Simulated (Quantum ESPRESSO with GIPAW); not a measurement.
# RbBe2BO3F2: from the crystal structure to its NMR spectrum

Aim: the magnetic shielding of every site in RbBe2BO3F2.

Program: Quantum ESPRESSO with GIPAW 8.0dev (patched build). Level of theory: DFT, PBEsol, plane-wave PAW (pslibrary 1.0.0 recipes), scalar-relativistic, GIPAW; a patched development version of the program. Results are calculated unless marked as measured.

## 1. Starting point

The structure is trigonal, space group R32 (No. 155). Conventional cell: a = 4.439 Å, b = 4.439 Å, c = 19.820 Å, α = 90.00°, β = 90.00°, γ = 120.00°. Nearest to Rb lie 6 F at 2.83 Å and 6 O at 3.64 Å. Nearest to F lie 1 Be at 1.53 Å and 3 Rb at 2.83 Å. Nearest to O lie 2 B at 1.38 to 3.06 Å and 4 Be at 1.63 to 2.96 Å and 2 Rb at 3.64 Å. B has 3 O at 1.38 Å nearest. Be has 1 F at 1.53 Å and 3 O at 1.63 Å nearest. Farther neighbours and most contacts between anions are not listed.

The cell is an entry of the Crystallography Open Database; it need not be the form that is stable at ambient conditions.

This structure had its atoms relaxed beforehand (DFT, PBEsol, plane-wave PAW (pslibrary 1.0.0 recipes), Quantum ESPRESSO with GIPAW), starting from the database entry, since shieldings follow bond lengths closely.

## 2. Self-consistent run

GIPAW is a response on top of the ground state, so the wavefunctions come first. Their errors pass straight into the induced current, hence the tight threshold. No empty states are asked for: the response is solved without them. The mesh has a spacing of 0.42 Å⁻¹ at most. The PAW files were made with ld1.x from the pslibrary 1.0.0 recipes, with GIPAW reconstruction switched on (the recipe of F slightly mended, as the packaged one fails to give a sound file).

scf.in

```
&control
  calculation = 'scf'
  prefix = 'x'
  outdir = './tmp/'
  pseudo_dir = './'
/
&system
  ibrav = 0
  nat = 9
  ntyp = 5
  ecutwfc = 55
  ecutrho = 330
  nbnd = 24
/
&electrons
  conv_thr = 1.0d-10
  mixing_beta = 0.7
  electron_maxstep = 100
/
ATOMIC_SPECIES
  Rb 85.468 Rb.pbesol-spn-kjpaw_psl.1.0.0-gipaw.UPF
  F 18.998 F.pbesol-n-kjpaw_psl.1.0.0-gipaw.UPF
  O 15.999 O.pbesol-n-kjpaw_psl.1.0.0-gipaw.UPF
  B 10.810 B.pbesol-n-kjpaw_psl.1.0.0-gipaw.UPF
  Be 9.012 Be.pbesol-n-kjpaw_psl.1.0.0-gipaw.UPF
CELL_PARAMETERS angstrom
  2.21935000 1.28134232 6.60666667
  -2.21935000 1.28134232 6.60666667
  0.00000000 -2.56268464 6.60666667
ATOMIC_POSITIONS crystal
  Rb -0.00000000 0.00000000 -0.00000000
  F 0.72765591 0.72765591 0.72765591
  F 0.27234409 0.27234409 0.27234409
  O 0.50000000 0.81015373 0.18984627
  O 0.81015373 0.18984627 0.50000000
  O 0.18984627 0.50000000 0.81015373
  B 0.50000000 0.50000000 0.50000000
  Be 0.80485197 0.80485197 0.80485197
  Be 0.19514803 0.19514803 0.19514803
K_POINTS automatic
  4 4 4 0 0 0
```

On the command line:

```console
mpirun -np 4 pw.x -nk 4 -in scf.in > scf.out
```

Output:

```text
using ibrav=0 with symmetry is DISCOURAGED, use correct ibrav instead

     bravais-lattice index     =            0
     lattice parameter (alat)  =      13.3911  a.u.
     unit-cell volume          =     760.7137 (a.u.)^3
     number of atoms/cell      =            9
     number of atomic types    =            5
     number of electrons       =        48.00
     number of Kohn-Sham states=           24
     kinetic-energy cutoff     =      55.0000  Ry
     charge density cutoff     =     330.0000  Ry
     scf convergence threshold =      1.0E-10
     mixing beta               =       0.7000
     number of iterations used =            8  plain     mixing
     Exchange-correlation= SLA-PW-PSX-PSC
                           (   1   4  10   8   0   0   0)
[...]
Rb                9.00    85.46800     Rb( 1.00)
     F                 7.00    18.99800     F ( 1.00)
     O                 6.00    15.99900     O ( 1.00)
     B                 3.00    10.81000     B ( 1.00)
     Be                2.00     9.01200     Be( 1.00)

      6 Sym. Ops. (no inversion) found
[...]
number of k points=    13
[...]
Dense  grid:    77041 G-vectors     FFT dimensions: (  80,  80,  80)

     Smooth grid:    41951 G-vectors     FFT dimensions: (  64,  64,  64)

     Check: negative core charge=   -0.000003

     Initial potential from superposition of free atoms

     starting charge      47.9773, renormalised to      48.0000
     Starting wfcs are   40 randomized atomic wfcs

     Self-consistent Calculation

     iteration #  1     ecut=    55.00 Ry     beta= 0.70
     Davidson diagonalization with overlap
     ethr =  1.00E-02,  avg # of iterations =  2.0

     total energy              =    -502.08079855 Ry
     estimated scf accuracy    <       1.25898344 Ry

     iteration #  2     ecut=    55.00 Ry     beta= 0.70
     Davidson diagonalization with overlap
     ethr =  2.62E-03,  avg # of iterations =  5.3

     total energy              =    -502.64844628 Ry
     estimated scf accuracy    <       0.76338728 Ry

     iteration #  3     ecut=    55.00 Ry     beta= 0.70
     Davidson diagonalization with overlap
     ethr =  1.59E-03,  avg # of iterations =  2.0

     total energy              =    -502.69874341 Ry
     estimated scf accuracy    <       0.10816890 Ry

[...]
total energy              =    -502.78258914 Ry
[...]
iteration # 27     ecut=    55.00 Ry     beta= 0.70
     Davidson diagonalization with overlap
     ethr =  4.53E-12,  avg # of iterations =  3.5

     total energy              =    -502.78258914 Ry
     estimated scf accuracy    <          2.5E-10 Ry

     iteration # 28     ecut=    55.00 Ry     beta= 0.70
     Davidson diagonalization with overlap
     ethr =  5.26E-13,  avg # of iterations =  7.8

     End of self-consistent calculation
     [one-electron energies left out]

!    total energy              =    -502.78258914 Ry
     total all-electron energy =     -6916.551561 Ry
     estimated scf accuracy    <          5.6E-11 Ry

     The total energy is the sum of the following terms:
     one-electron contribution =    -126.63825108 Ry
     hartree contribution      =      90.25742029 Ry
     xc contribution           =     -66.92089625 Ry
     ewald contribution        =    -159.07280027 Ry
     one-center paw contrib.   =    -240.40806184 Ry

     convergence has been achieved in  28 iterations
[...]
JOB DONE.
```

Wall time 59 s (4 MPI ranks of Arm Neoverse V2, shared host); peak memory 0.79 GiB; 3.9 min of CPU time.

It converged in 28 cycles to an estimated accuracy of 6e-11 Ry, on 13 irreducible k-points.

## 3. GIPAW: job nmr

A uniform field breaks periodicity, so gipaw.x applies it as a wave of small q and takes the limit. It solves for the first-order states, builds the induced current and gets the field at each nucleus by Biot–Savart; the PAW spheres add what the smooth waves miss near the nuclei. pawproj makes the reconstruction use the PAW data sets' own projectors.

nmr.in

```
&inputgipaw
  job = 'nmr'
  prefix = 'x'
  tmp_dir = './tmp/'
  restart_mode = 'from_scratch'
  verbosity = 'low'
  q_gipaw = 0.01
  spline_ps = .true.
  conv_threshold = 1.0d-11
  use_nmr_macroscopic_shape = .false.
  pawproj(1) = .true.
  pawproj(2) = .true.
  pawproj(3) = .true.
  pawproj(4) = .true.
  pawproj(5) = .true.
/
```

On the command line:

```console
mpirun -np 4 gipaw.x -in nmr.in > nmr.out
```

Output:

```text
[banner, memory and clock lines left out]
[a note of our patched build left out]

     Parallelizing q-star over 1 images

     IMPORTANT: XC functional enforced from input :
     Exchange-correlation= PBESOL
                           (   1   4  10   8   0   0   0)
     Any further DFT definition will be discarded
     Please, verify this is what you really want

     Check: negative core charge=   -0.000003
[...]
projs nearly linearly dependent: l=0  n1,n2= 1, 2  s=  0.99580793
[...]
WARNING: some symmetry operations do not permute x, y and z, so the susceptibility and the shape term are
     wrong: all shieldings move alike (in wurtzite BN nosym gave 13 and 6 ppm more at 3 and 6 points an axis).
     Run pw.x with nosym, and raise the mesh until the susceptibility stays

     alpha_pv=     45.8844 eV

     spline_ps is .false., expect some extrapolation errors

     q-space interpolation up to    66.00 Rydberg

     GIPAW job: nmr
     NMR macroscopic correction: no
[...]
Computing the magnetic susceptibility     isolve=0    ethr=  0.1000E-10
     Starting from scratch
     k-point #    1 of    13      pool #  1    cpu time:       1.2
[...]
End of magnetic susceptibility calculation

     f-sum rule (1st term):
           -44.9495          0.0000         -0.0000
             0.0000        -44.9495         -0.0000
             0.0000         -0.0000        -44.9571

     f-sum rule (2nd term):
            -1.2690          0.0000          0.0000
             0.0000         -1.2690          0.0000
             0.0000         -0.0000         -1.2604

     f-sum rule (should be   -46.2110):
           -46.2184          0.0000         -0.0000
             0.0000        -46.2184         -0.0000
             0.0000         -0.0000        -46.2175

[... susceptibilities left out ...]
     Contributions to the NMR chemical shifts: -------------------------------

     Macroscopic shape contribution in ppm:                    0.00
             0.0000          0.0000          0.0000
             0.0000          0.0000          0.0000
             0.0000          0.0000          0.0000

     Core contribution in ppm:

     Atom  1  Rb  pos: ( -0.000000  0.000000  0.000000)  core sigma:        3326.77
     Atom  2  F   pos: (  0.000000 -0.000000  2.035220)  core sigma:         305.83
     Atom  3  F   pos: ( -0.000000  0.000000  0.761734)  core sigma:         305.83
     Atom  4  O   pos: ( -0.097137  0.168246  1.398477)  core sigma:         270.50
     Atom  5  O   pos: (  0.194274  0.000000  1.398477)  core sigma:         270.50
     Atom  6  O   pos: ( -0.097137 -0.168246  1.398477)  core sigma:         270.50
     Atom  7  B   pos: (  0.000000  0.000000  1.398477)  core sigma:         164.77
     Atom  8  Be  pos: ( -0.000000 -0.000000  2.251133)  core sigma:         129.56
     Atom  9  Be  pos: ( -0.000000  0.000000  0.545820)  core sigma:         129.56

     Bare contribution in ppm:

     Atom  1  Rb  pos: ( -0.000000  0.000000  0.000000)  bare sigma:         111.11
[...]
Atom  2  F   pos: (  0.000000 -0.000000  2.035220)  bare sigma:          90.96
[...]
Atom  3  F   pos: ( -0.000000  0.000000  0.761734)  bare sigma:          90.96
[...]
Atom  4  O   pos: ( -0.097137  0.168246  1.398477)  bare sigma:          50.43
[...]
Atom  5  O   pos: (  0.194274  0.000000  1.398477)  bare sigma:          50.43
[...]
Atom  6  O   pos: ( -0.097137 -0.168246  1.398477)  bare sigma:          50.43
[...]
Atom  7  B   pos: (  0.000000  0.000000  1.398477)  bare sigma:         -57.25
[...]
Atom  8  Be  pos: ( -0.000000 -0.000000  2.251133)  bare sigma:         -23.33
[...]
Atom  9  Be  pos: ( -0.000000  0.000000  0.545820)  bare sigma:         -23.33
[...]
Diamagnetic contribution in ppm:

     Atom  1  Rb  pos: ( -0.000000  0.000000  0.000000)  dia sigma:         -15.99
[...]
Atom  2  F   pos: (  0.000000 -0.000000  2.035220)  dia sigma:          43.33
[...]
Atom  3  F   pos: ( -0.000000  0.000000  0.761734)  dia sigma:          43.33
[...]
Atom  4  O   pos: ( -0.097137  0.168246  1.398477)  dia sigma:          18.46
[...]
Atom  5  O   pos: (  0.194274  0.000000  1.398477)  dia sigma:          18.46
[...]
Atom  6  O   pos: ( -0.097137 -0.168246  1.398477)  dia sigma:          18.46
[...]
Atom  7  B   pos: (  0.000000  0.000000  1.398477)  dia sigma:           3.26
[...]
Atom  8  Be  pos: ( -0.000000 -0.000000  2.251133)  dia sigma:           0.92
[...]
Atom  9  Be  pos: ( -0.000000  0.000000  0.545820)  dia sigma:           0.92
[...]
Paramagnetic contribution in ppm:

     Atom  1  Rb  pos: ( -0.000000  0.000000  0.000000)  para sigma:        -969.10
[...]
Atom  2  F   pos: (  0.000000 -0.000000  2.035220)  para sigma:         158.53
[...]
Atom  3  F   pos: ( -0.000000  0.000000  0.761734)  para sigma:         158.53
[...]
Atom  4  O   pos: ( -0.097137  0.168246  1.398477)  para sigma:          48.70
[...]
Atom  5  O   pos: (  0.194274  0.000000  1.398477)  para sigma:          48.70
[...]
Atom  6  O   pos: ( -0.097137 -0.168246  1.398477)  para sigma:          48.70
[...]
Atom  7  B   pos: (  0.000000  0.000000  1.398477)  para sigma:         -38.53
[...]
Atom  8  Be  pos: ( -0.000000 -0.000000  2.251133)  para sigma:          -9.33
[...]
Atom  9  Be  pos: ( -0.000000  0.000000  0.545820)  para sigma:          -9.33
[...]
Paramagnetic US occ-occ contribution in ppm:

     Atom  1  Rb  pos: ( -0.000000  0.000000  0.000000)  para_oo sigma:          -2.91
[...]
Atom  2  F   pos: (  0.000000 -0.000000  2.035220)  para_oo sigma:          -0.89
[...]
Atom  3  F   pos: ( -0.000000  0.000000  0.761734)  para_oo sigma:          -0.89
[...]
Atom  4  O   pos: ( -0.097137  0.168246  1.398477)  para_oo sigma:          -1.03
[...]
Atom  5  O   pos: (  0.194274  0.000000  1.398477)  para_oo sigma:          -1.03
[...]
Atom  6  O   pos: ( -0.097137 -0.168246  1.398477)  para_oo sigma:          -1.03
[...]
Atom  7  B   pos: (  0.000000  0.000000  1.398477)  para_oo sigma:          -0.22
[...]
Atom  8  Be  pos: ( -0.000000 -0.000000  2.251133)  para_oo sigma:          -0.06
[...]
Atom  9  Be  pos: ( -0.000000  0.000000  0.545820)  para_oo sigma:          -0.06
[...]
Paramagnetic US L_R Q_R contribution in ppm:

     Atom  1  Rb  pos: ( -0.000000  0.000000  0.000000)  para_lq sigma:         718.20
[...]
Atom  2  F   pos: (  0.000000 -0.000000  2.035220)  para_lq sigma:        -300.62
[...]
Atom  3  F   pos: ( -0.000000  0.000000  0.761734)  para_lq sigma:        -300.62
[...]
Atom  4  O   pos: ( -0.097137  0.168246  1.398477)  para_lq sigma:        -202.50
[...]
Atom  5  O   pos: (  0.194274  0.000000  1.398477)  para_lq sigma:        -202.50
[...]
Atom  6  O   pos: ( -0.097137 -0.168246  1.398477)  para_lq sigma:        -202.50
[...]
Atom  7  B   pos: (  0.000000  0.000000  1.398477)  para_lq sigma:          -4.37
[...]
Atom  8  Be  pos: ( -0.000000 -0.000000  2.251133)  para_lq sigma:          -3.33
[...]
Atom  9  Be  pos: ( -0.000000  0.000000  0.545820)  para_lq sigma:          -3.33
[...]
Total NMR chemical shifts in ppm: ---------------------------------------
     (adopting the Simpson convention for anisotropy and asymmetry)-----------

     Atom  1  Rb  pos: ( -0.000000  0.000000  0.000000)  Total sigma:        3168.08
          3182.7844          0.0000         -0.0000
             0.0000       3182.7844          0.0000
             0.0000          0.0000       3138.6726

     Rb      1    anisotropy:    -44.11    eta:    0.0000
[...]
Atom  2  F   pos: (  0.000000 -0.000000  2.035220)  Total sigma:         297.12
           300.7436          0.3812          0.0000
            -0.3812        300.7436          0.0000
             0.0000          0.0000        289.8774

     F       2    anisotropy:    -10.87    eta:    0.0000
[...]
Atom  3  F   pos: ( -0.000000  0.000000  0.761734)  Total sigma:         297.12
[... its tensor is left out ...]
     Atom  4  O   pos: ( -0.097137  0.168246  1.398477)  Total sigma:         184.56
           125.5301        -40.9710         14.2915
           -40.9710        172.8394          8.2512
             6.4268          3.7105        255.3072

     O       4    anisotropy:   -125.42    eta:    0.7145
[...]
Atom  5  O   pos: (  0.194274  0.000000  1.398477)  Total sigma:         184.56
[... its tensor is left out ...]
     Atom  6  O   pos: ( -0.097137 -0.168246  1.398477)  Total sigma:         184.56
[... its tensor is left out ...]
     Atom  7  B   pos: (  0.000000  0.000000  1.398477)  Total sigma:          67.66
            67.0206         -0.0000          0.0000
            -0.0000         67.0206          0.0000
            -0.0000          0.0000         68.9468

     B       7    anisotropy:      1.93    eta:    0.0000
[...]
Atom  8  Be  pos: ( -0.000000 -0.000000  2.251133)  Total sigma:          94.43
            93.3064         -0.9841          0.0000
             0.9841         93.3064          0.0000
             0.0000          0.0000         96.6654

     Be      8    anisotropy:      3.36    eta:    0.0000
[...]
Atom  9  Be  pos: ( -0.000000  0.000000  0.545820)  Total sigma:          94.43
[... its tensor is left out ...]
```

Elapsed: 5 min, on 4 MPI ranks; peak memory 0.67 GiB.

The f-sum rule is met to 0.0074 of 46.2 (0.02 %). Converged shieldings require that this miss be small, but a small miss does not prove them. gipaw.x warns that with these symmetry operations the susceptibility and the shape term are unreliable; the other terms are not touched.

From the symmetric part of each tensor, with principal values σ11 ≤ σ22 ≤ σ33: σ_iso is their mean, the span is σ33 − σ11 and the skew 3(σ_iso − σ22)/span. (gipaw.x prints an anisotropy in another convention.)

```
site  atom no.  atoms in cell  σ_iso (ppm)  span (ppm)   skew
  Rb         1              1         3168          44  -1.00
   F         2              2        297.1        10.9  -1.00
   O         4              3        184.6       155.3  -0.23
   B         7              1         67.7         1.9   1.00
  Be         8              2        94.43        3.36   1.00
```

The macroscopic shape term is switched off. For a spherical sample the valence susceptibility of this run would add about 8 ppm to every site, a rough estimate, since the susceptibility converges slowly and lacks part of the PAW terms, above all in hexagonal and trigonal cells. Differences within the crystal don't depend on it, but shieldings of different compounds can't be compared to better than a few ppm without it.

An axis of order three or more runs through Rb, F, B and Be, so two principal values coincide and the skew is ±1. In this run the largest span is that of O (site symmetry 2), with principal values 100.9, 196.5 and 256.2 ppm. On F the least shielded direction lies along its short bond to Be.

How the isotropic values are made up (ppm). The core part is that of the free atom's core; bare is the current of the smooth valence states; the last two are what the PAW spheres add to the diamagnetic and the paramagnetic current:

```
site    core   bare  reconstruction, dia  reconstruction, para
  Rb  3326.8  111.1                -16.0                -253.8
   F   305.8   91.0                 43.3                -143.0
   O   270.5   50.4                 18.5                -154.8
   B   164.8  -57.2                  3.3                 -43.1
  Be   129.6  -23.3                  0.9                 -12.7
```

11B, 17O, 87Rb and 9Be also have a quadrupolar coupling here. It is not given: on PAW files the efg job of this gipaw.x leaves out the augmentation charge of neighbouring atoms and can miss by tens of per cent.

## 4. Sites, surroundings and shifts

A shielding is counted from the bare nucleus and a shift from a reference compound, with the opposite sign. A fitted line does better than one reference, as its slope takes up part of the functional's error.

Shifts follow from reference lines fitted to measured solids with this functional and these files. 11B: δ = (95.8 − σ), zero at BF3.Et2O, fitted to 4 measured values, from BN, Ca(BH4)2 and LiBH4, with a scatter of 2.2 ppm r.m.s., with σ taken with the shape term of a sphere (8.1 ppm here); 19F: δ = (90.6 − σ) / 1.258, zero at CFCl3, fitted to 14 measured values, from BaF2, BaLiF3, CdF2, InF3, K3YF6, KF, LiF, MgF2 and NaF and others, with a scatter of 7.1 ppm r.m.s. (CaF2 and ScF3 fall off this line, as semilocal functionals put their cations' empty d or f shells too low, and are left out), on σ without the shape term. Kinds of site that fitted badly were split off after the misses were seen, so the scatter is that of the points kept.

Covalently bonded atoms count as neighbours within 1.18 times the sum of their radii. Otherwise a cation's neighbours lie within 1.2 times its shortest bond (1.3 for large cations, each anion's radius taken off where they differ), and an anion's are the cations that count it.

```
site  atom no.  atoms in cell    surroundings     bonds (Å)  δ_iso (ppm)
  Rb         1              1            RbF6         2.833            -
   F         2              2  bound to BeRb3  1.53 to 2.83       -164.3
   O         4              3   bound to BBe2  1.38 to 1.63            -
   B         7              1             BO3         1.377         20.0
  Be         8              2           BeFO3  1.53 to 1.63            -
```

Simulated spectrum, 19F MAS at 25 kHz, 16.4 T (657.3 MHz), lines broadened by 2 ppm; rigid lattice, with dipolar and J couplings left out: a single narrow line at -164.3 ppm.

## 5. Results

```json
{
 "11B shift": "20.0 ppm",
 "19F shift": "-164.3 ppm",
 "17O shielding without shape term": "184.6 ppm",
 "87Rb shielding without shape term": "3168 ppm",
 "9Be shielding without shape term": "94.43 ppm"
}
```

What this shows: 11B has one site (BO3), with isotropic shift 20.0 ppm. 19F has one site (bound to BeRb3), with isotropic shift -164.3 ppm. No sound run at another cutoff or mesh is at hand, so convergence rests on the f-sum rule and on experience with these files. The scalar-relativistic files are used with non-relativistic response operators, which weighs most on the heavy atoms' own shieldings. This build of gipaw.x prints that it is not audited and that its numbers are no references by themselves. It also reports spline_ps as false although the input sets it; why was not traced. The sphere term behind these shifts is unreliable in hexagonal and trigonal cells, by up to a few ppm.

[Banner, clock, file and message-heading lines were taken out of the pw.x and gipaw.x logs.]

[Logs are printed without paths, hosts, clocks, repeated set-up lines and the standing remarks that a program may print on its own settings, such as how far it seeks lower states.]

[Hosts, paths, dates, database ids (printed as entryN), source tags and the programs' standing remarks are cut or masked in the printed files.]

[Where no reference line passes its bar on scatter, no shift is given, so a measured shift of this compound may stand uncompared.]
